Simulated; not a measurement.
# F_i (void) in BP (F-43m), charge −1, part 2 of 2

One charge state (−1) of a interstitial in BP (F-43m), run in a cell of 54 host atoms with 1 F put in.

Plane-wave PAW DFT, r2SCAN; relaxation and single points of a defect supercell at fixed charge in a uniform background.

So far: The starting structure; Geometry, r2SCAN.

**3. Levels and charges at this geometry**

Level of this step: plane-wave PAW DFT, r2SCAN; single point of a charged defect supercell on the structure relaxed with r2SCAN; PAW set soft_1.

This run also reports how far each state near the gap is spread.

qm1.point/input.yaml reads:

```yaml
crystal:
  checkpoint: "../qm1.relax.run"
  host: checkpoint
total_charge: -1
basis:
  ecutwfc: 500
  xc_grid: 2
hamiltonian:
  xc: r2scan
  pseudopotentials: { kind: paw, paw: { folder: soft_1 } }
kpoints:
  mp_grid: { grid: [2, 2, 2], shift: [0.5, 0.5, 0.5] }
scf:
  occupations: { method: fixed }
  max_iter: 60
output:
  forces: true
  eigenvalues: true
  charged_corrections:
    epsilon: 9.31
    static_epsilon: 9.42
    defect_position: [0.75, 0.083333, 0.75]
  eigenstates: { localisation: true }
  populations: true
  band_densities: [{ bands: [v1, v1] }, { bands: [c1, c1] }]
  write_density: true
  write_potential: true
  volumetric_format: npy
  elf: true
checkpoint:
  read: "../qm1.relax.run"
  write: "../qm1.point.run"
  compress: false
  write_wavefunctions: false
  write_every: 100000
```

On the command line:

```sh
dft run input.yaml --threads 4 --pin off --max-ram 7536MiB --backend cpu --events-out ev --progress --plain --runs-dir out
```

Numbers of over 12 decimals in the logs are rounded to 6 here.

The log of the run:

```text
[...]
Warning: at least one further symmetry operation maps every atom of the structure, as the run holds it, onto an atom to within 2.83e-5 (fractional), and is not used: no operation is sought that the atoms, as the run holds them, miss by more than 2.00e-5, [...]
crystal.checkpoint: the structure is that of <dir>, a `relax` run, at its step 6: its result, under r2scan at a charge of -1 e; 55 atoms read, 0 with a starting moment; crystal.structure_sha256 for this input is
[...]
Crystal: 55 atoms, lattice volume = 630.129 Å³
Basis set: ecut = 500 eV, 16049 PW (Γ), exchange–correlation on 144×144×144 points (8 copies of the dense FFT grid, shifted against one another)
Bands: 167, of which v1, the nominal top of the filled ones, is band 112 counted from 1 (111 counted from 0)
Symmetry: 1 space group operations
[...]
k-points: 4 of 8 (time reversal used)
[...]
SCF iter   1: F=—  HF=-25544.541993 eV  |F-HF|=—  |Δ(HF+E_count)|=         —  Δρ=1.01e-6  dr2=5.59e-9  dr2_τ=2.27e-10  ethr=7.90e-12  ⟨swp⟩=3.0  Hψ=1577  notcnv=0
[...]
SCF iter   2: F=-25544.541993 eV  HF=-25544.541993 eV  |F-HF|=1.03e-9  |Δ(HF+E_count)|=   1.73e-9  Δρ=6.38e-7  dr2=2.27e-9  dr2_τ=7.35e-11  ethr=2.50e-12  ⟨swp⟩=8.0  Hψ=3033  notcnv=0
SCF 1 converged in 2 iterations: F = -25544.541993 eV  dr2 = 2.27e-9
[...]
SCF converged after 2 iterations
Free energy (F): -25544.541993 eV
[...]
Internal energy: -25544.541993 eV  (E = F + TS)
E sigma→0 (E₀):  -25544.541993 eV
Fermi energy:    9.155183 eV
[...]
--- Forces (eV/Å), atoms counted from 1 ---
  atom   1  B      0.00022830     0.00207933     0.00068288
  atom   2  P     -0.00399453     0.00376306    -0.00158445
  [... 2 atoms left out ...]
  atom   5  B     -0.00081739    -0.00120336     0.00013524
  [... 18 atoms left out ...]
  atom  24  P      0.00408143     0.00018553    -0.00171289
  [... 11 atoms left out ...]
  atom  36  P     -0.00244895    -0.00021095    -0.00269927
  atom  37  B      0.00006552     0.00026322    -0.00046354
  [... 2 atoms left out ...]
  atom  40  P      0.00045572     0.00060824     0.00489036
  atom  41  B      0.00143457     0.00061653     0.00004650
  [... 5 atoms left out ...]
  atom  47  B     -0.00048541    -0.00098935    -0.00038014
  [... 4 atoms left out ...]
  atom  52  P     -0.00382825    -0.00123467    -0.00353913
  [... 1 atom left out ...]
  atom  54  P      0.00095184     0.00445636    -0.00204390
  atom  55  F     -0.00104771    -0.00070534    -0.00095798
  max |Σ_I F_I| component: 2.30e-3 eV/Å
--- Charged-cell corrections in eV (Makov–Payne, q = -1.000 e, ε = 9.310 of the electrons, 9.420 with the ions) ---
[...]
E_corr1          = +0.260537  (monopole, q²α_M/2εL)
  F Makov-Payne    = n/a  (the rows are of the electrons' constant alone; dft place-levels tells what screens the charge)
[...]
--- Band table (eV) ---
[...]
[... further k-points left out ...]
--- Löwdin populations: 55 sites ---
  site symbol       q [e]
     0      B      3.6566
     1      P      4.3048
  [... 2 atoms left out ...]
     4      B      3.5466
  [... 18 atoms left out ...]
    23      P      4.3018
  [... 11 atoms left out ...]
    35      P      4.3032
    36      B      3.5465
  [... 2 atoms left out ...]
    39      P      4.3018
    40      B      3.5445
  [... 5 atoms left out ...]
    46      B      3.5465
  [... 4 atoms left out ...]
    51      P      4.3031
  [... 1 atom left out ...]
    53      P      4.3018
    54      F      7.5278
  spilling = 0.008523 (of n_electrons = 224.000000)
--- Band densities, each state counted as filled ---
  window                                       electrons  max residual (eV)  cut levels
  bands: [v1, v1]                               2.000000             3.1e-9           1
  bands: [c1, c1]                               2.000000             1.4e-5           1
```

The job ended after 26 s (4 threads of Arm Neoverse V1, shared host; peak memory 2.6 GiB).

From eigenstates.tsv, first k-point; energies on the run's zero. The participation number counts the atoms that a state is spread over, of 55; bands count from 0.

```tsv
spin	band	energy (eV)	occupation	participation	largest share on	share
both	106	8.054	2.00	49.1	P42	0.03
both	107	8.516	2.00	39.3	F55	0.09
both	108	8.565	2.00	17.0	F55	0.18
both	109	8.566	2.00	17.0	F55	0.18
both	110	9.155	2.00	52.3	B41	0.03
both	111	9.155	2.00	52.3	P22	0.03
both	112	11.119	0.00	54.1	P42	0.02
both	113	11.119	0.00	54.1	P42	0.02
both	114	11.171	0.00	51.9	P8	0.03
both	115	11.449	0.00	51.1	P46	0.03
both	116	11.449	0.00	51.1	P30	0.03
```

Under r2SCAN at the first k-point of a 2×2×2 shifted mesh, the highest filled state is spread over 52 of 55 atoms, and the lowest empty one, 1.96 eV above it, is spread over 54 of 55 atoms.

Löwdin populations of the atoms near the centre, and their excess over far atoms of the same element, which can also hold differences between inequivalent host sites (the log counts sites from 0):

```tsv
atom	distance from the centre (Å)	electrons	excess
F55	0.01	7.528	-
B5	2.02	3.547	-0.100
B37	2.03	3.546	-0.101
B47	2.03	3.547	-0.100
B41	2.03	3.544	-0.102
P54	2.32	4.302	-0.007
P40	2.32	4.302	-0.007
P24	2.32	4.302	-0.007
```

Smooth density of the highest filled band in the ac plane at fractional y = 0.083, through the centre, with atoms of F within 0.45 Å of it.

Values in Å⁻³, 13 rows by 16 columns, each cell a mean:
```
0.01 0.00 0.00 0.00 0.01 0.01 0.00 0.00 0.00 0.01 0.02 0.01 0.00 0.00 0.00 0.01
0.00 0.00 0.00 0.00 0.00 0.00 0.00 0.00 0.00 0.00 0.00 0.01 0.00 0.00 0.00 0.00
0.00 0.00 0.00 0.00 0.00 0.00 0.00 0.00 0.00 0.00 0.02 0.15 0.05 0.00 0.00 0.00
0.00 0.00 0.00 0.00 0.00 0.00 0.00 0.00 0.00 0.00 0.00 0.05 0.21 0.03 0.01 0.01
0.01 0.00 0.00 0.00 0.01 0.01 0.00 0.00 0.00 0.00 0.00 0.00 0.01 0.01 0.01 0.02
0.01 0.00 0.00 0.00 0.00 0.00 0.00 0.00 0.00 0.00 0.00 0.00 0.00 0.00 0.00 0.01
0.00 0.00 0.00 0.00 0.00 0.00 0.00 0.00 0.00 0.00 0.00 0.00 0.00 0.00 0.00 0.00
0.00 0.00 0.00 0.00 0.00 0.00 0.00 0.00 0.00 0.00 0.00 0.00 0.00 0.00 0.00 0.00
0.00 0.00 0.00 0.00 0.01 0.01 0.00 0.00 0.00 0.00 0.01 0.00 0.00 0.00 0.00 0.01
0.00 0.00 0.00 0.00 0.01 0.01 0.00 0.00 0.00 0.00 0.01 0.00 0.00 0.00 0.00 0.01
0.00 0.00 0.00 0.00 0.00 0.00 0.00 0.00 0.00 0.00 0.00 0.00 0.00 0.00 0.00 0.00
0.00 0.00 0.00 0.00 0.00 0.00 0.00 0.00 0.00 0.00 0.00 0.00 0.00 0.00 0.00 0.00
0.00 0.00 0.00 0.00 0.00 0.00 0.00 0.00 0.00 0.01 0.01 0.00 0.00 0.00 0.00 0.01
```
Columns run along a (9.6 Å), rows up along c (9.6 Å). Atoms in or near the plane, at fractional coordinates: F at (0.75, 0.75).

Smooth density of the lowest empty band in the ac plane at fractional y = 0.083, through the centre, with atoms of F within 0.45 Å of it.

Ten steps, logarithmic in the rise over the least value, from '0' (0.83 × 1e-3 Å⁻³) to '9' (7.58 × 1e-3 Å⁻³), each cell a mean:
```
997644578987653368987655578
898877667888876557888776657
788998876778888655677788765
568899876567888751133578865
457889986556788861277057775
555678887655678875079816777
755557899865567887527855788
875434789976556799850213789
877654468987655678986323578
677776667898877657888766555
467888766788998765788887653
257889875578899875567888864
346788876557889876456788875
555678887656788887555678887
765567888765567898765567888
876545788876556789986556789
987655567887665678998766678
898776656888877656898887767
678888765678888754678998765
367888865567889864367899864
346788875456788875456789875
555678887555677876555678887
765557898765456777655567898
986424789976433578875446789
```
Columns run along a (9.6 Å), rows up along c (9.6 Å). Atoms in or near the plane, at fractional coordinates: F at (0.75, 0.75).

Valence density in the ac plane at fractional y = 0.083, through the centre, with atoms of F within 0.45 Å of it. It is the smooth field of the valence electrons, not physical close to the nuclei.

Values in units of 1e0 e/Å³, 13 rows by 16 columns, each cell a mean:
```
0.6 0.2 0.1 0.2 0.6 0.7 0.3 0.1 0.2 0.4 0.6 0.4 0.2 0.1 0.3 0.7
0.3 0.2 0.1 0.2 0.2 0.3 0.2 0.2 0.1 0.2 0.3 0.4 0.2 0.1 0.2 0.2
0.1 0.1 0.1 0.2 0.1 0.1 0.1 0.1 0.1 0.2 0.6 4.5 3.5 0.3 0.1 0.1
0.2 0.1 0.1 0.2 0.4 0.2 0.1 0.1 0.2 0.3 0.4 3.5 7.6 1.4 0.3 0.3
0.5 0.2 0.1 0.3 0.6 0.6 0.3 0.1 0.2 0.5 0.7 0.4 0.6 0.5 0.3 0.7
0.4 0.3 0.2 0.2 0.3 0.4 0.3 0.2 0.1 0.2 0.4 0.3 0.2 0.1 0.2 0.3
0.1 0.1 0.1 0.1 0.1 0.1 0.1 0.1 0.1 0.1 0.1 0.1 0.1 0.1 0.1 0.1
0.1 0.0 0.1 0.2 0.3 0.1 0.1 0.1 0.2 0.3 0.2 0.1 0.0 0.1 0.2 0.2
0.4 0.1 0.1 0.3 0.6 0.5 0.2 0.1 0.2 0.5 0.6 0.3 0.1 0.1 0.4 0.7
0.5 0.3 0.1 0.2 0.4 0.6 0.3 0.2 0.2 0.3 0.6 0.4 0.2 0.1 0.2 0.5
0.2 0.2 0.1 0.1 0.2 0.2 0.2 0.1 0.1 0.1 0.2 0.2 0.1 0.1 0.1 0.2
0.1 0.1 0.1 0.2 0.2 0.1 0.1 0.1 0.2 0.2 0.1 0.1 0.1 0.1 0.2 0.2
0.3 0.1 0.1 0.3 0.5 0.4 0.1 0.1 0.2 0.5 0.5 0.2 0.1 0.1 0.4 0.5
```
Columns run along a (9.6 Å), rows up along c (9.6 Å). Atoms in or near the plane, at fractional coordinates: F at (0.75, 0.75).

From the caveats of place-levels on the r2SCAN run of this state at a 2×2×2 shifted mesh, each cut to its opening words:

- charge −1: it parts from the run at its places by a charge that spreads by about 2.7 Å along one vector (1.4 Å or more is wide), by its potential at epsilon 9.31, taken [...]
- charge −1: its alignment with the host at atomic sites is doubtful: the mean over the far sites moves by +0.0666 eV from their farther parts to their nearer, more than [...]

**4. Results**

* charge: −1
* total moment: none, the run has no spin polarisation
* energy gained in the first finished relaxation of this state as set up: 2.01 eV, from the start as set up
* largest displacement from the places given at the start: 0.06 Å
* neighbours of F55: B 2.02, B 2.03, B 2.03, B 2.03, P 2.32, P 2.32, P 2.32, P 2.32, P 2.32, P 2.32 Å
* highest filled state at the first k-point: spread over 52 of 55 atoms
* lowest empty state at the first k-point: 1.96 eV above it, spread over 54 of 55 atoms

At charge −1 the cell relaxes by 2.01 eV from its start (a figure that depends in part on that start) in its first finished relaxation; after the last one (r2SCAN) atoms stand up to 0.06 Å from the places given at the start; at the first k-point the highest filled state is spread over 52 of 55 atoms and the lowest empty one lies 1.96 eV above it. place-levels (r2SCAN) holds charge −1 at 0 μB, and puts (0/−1) at -0.10 eV (with band filling) above the valence top, with a gap of 1.41 eV. The energy fell by 2.013 eV from the randomly displaced start; against the sites as typed, B5 ends farthest off, by 0.06 Å, once the mean shift is taken out. Against a neutral run at the same places, place-levels reads the difference in charge as wide (2.72 Å where it is widest against the cell, wide from 1.36 Å); the carrier so read can be that of either run. What this leaves open: r2SCAN makes the gap too small and tends to spread out bound carriers.

[Logs are printed without paths, hosts, clocks, repeated set-up lines and the standing remarks that a program may print on its own settings, such as how far it seeks lower states.]

[Hosts, paths, dates, database ids (printed as entryN), source tags and the programs' standing remarks are cut or masked in the printed files.]

[A defect's name tells the site on which it was built; relaxed atoms can leave that site.]

[For some hosts the program warned that the k-mesh of the response run may be too coarse for force constants and the static dielectric constant; such warnings are not shown here.]
